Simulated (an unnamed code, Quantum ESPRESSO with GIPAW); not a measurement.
# From local structure to NMR parameters in La3YF12

The structure was built from a prototype and need not be the compound's stable phase.

The model is La3YF12, made from LaF3: 1 of 4 La replaced by Y at random, relaxed by DFT.

| atom | surroundings | further | mean bond (Å) |
| --- | --- | --- | --- |
| La1 | La[8] | nearest cations 5 La, 3 Y | 2.448 |
| La2 | La[7] | nearest cations 5 La, 3 Y | 2.409 |
| La3 | La[8] | nearest cations 6 La, 2 Y | 2.456 |
| Y4 | Y[7] | nearest cations 8 La | 2.266 |
| F5 | F bound to La2 | - | 2.338 |
| F6 | F bound to LaY | - | 2.270 |
| F7 | F bound to La2Y | - | 2.475 |
| F8 | F bound to LaY | - | 2.280 |
| F9 | F bound to La2Y | - | 2.442 |
| F10 | F bound to La3 | - | 2.449 |
| F11 | F bound to La2 | - | 2.369 |
| F12 | F bound to La3 | - | 2.486 |
| F13 | F bound to La2Y | - | 2.476 |
| F14 | F bound to La2Y | - | 2.412 |
| F15 | F bound to LaY | - | 2.247 |
| F16 | F bound to La2 | - | 2.359 |

**Question.** What NMR parameters does DFT with PBE give for these sites (GIPAW shieldings, PAW field gradients)?

σ_iso holds no macroscopic shape term. C_Q is for 139La.

| atom | σ_iso (ppm) | C_Q (MHz) | η_Q |
| --- | --- | --- | --- |
| La1 | 4537 | -54.2 | 0.29 |
| La2 | 4533 | -30.4 | 0.67 |
| La3 | 4547 | -51.7 | 0.86 |
| Y4 | 2703.3 | - | - |
| F5 | -16.4 | - | - |
| F6 | 78.4 | - | - |
| F7 | 119.1 | - | - |
| F8 | 85.8 | - | - |
| F9 | 91.2 | - | - |
| F10 | 45.3 | - | - |
| F11 | -3.1 | - | - |
| F12 | 58.7 | - | - |
| F13 | 130.2 | - | - |
| F14 | 100.2 | - | - |
| F15 | 47.7 | - | - |
| F16 | -12.3 | - | - |

One random arrangement in a small cell stands for the disorder here; a real sample averages over many. Spin-orbit coupling is missing, which matters for the heavy atoms and their light neighbours. Semilocal functionals place the empty d states (for La the 4f) of La and Y too low, which deshields neighbouring O and F too much. The k mesh (2×2×2, shifted) is coarse and was not converged for this cell.

Source: calculation with the unnamed code and Quantum ESPRESSO with GIPAW.

Wall times in the study that this comes from, which may hold more runs than are used here (PBE, La3YF12, 16 atoms), on shared hosts:

| program | run | k-mesh | cutoff | hardware | wall time |
| --- | --- | --- | --- | --- | --- |
| unnamed code | cell relaxation | 2×2×2 | 420 eV | 4 threads of Arm Neoverse V2 | 2.8 min |
| unnamed code | SCF and fields at the nuclei | 3×3×3 | 420 eV | 2 threads of Intel Xeon at 2.30GHz | 15 s |

Each time is that of one step. Some steps read the files of earlier runs, which need not all be listed here.

[Hosts, paths, dates, database ids (printed as entryN), source tags and the programs' standing remarks are cut or masked in the printed files.]

[Where a shifted k mesh is named, it is that of the shielding runs; field gradients and relaxations by the unnamed code can have run on the unshifted mesh.]

[This study's Quantum ESPRESSO runs used a patched development version (8.0dev).]
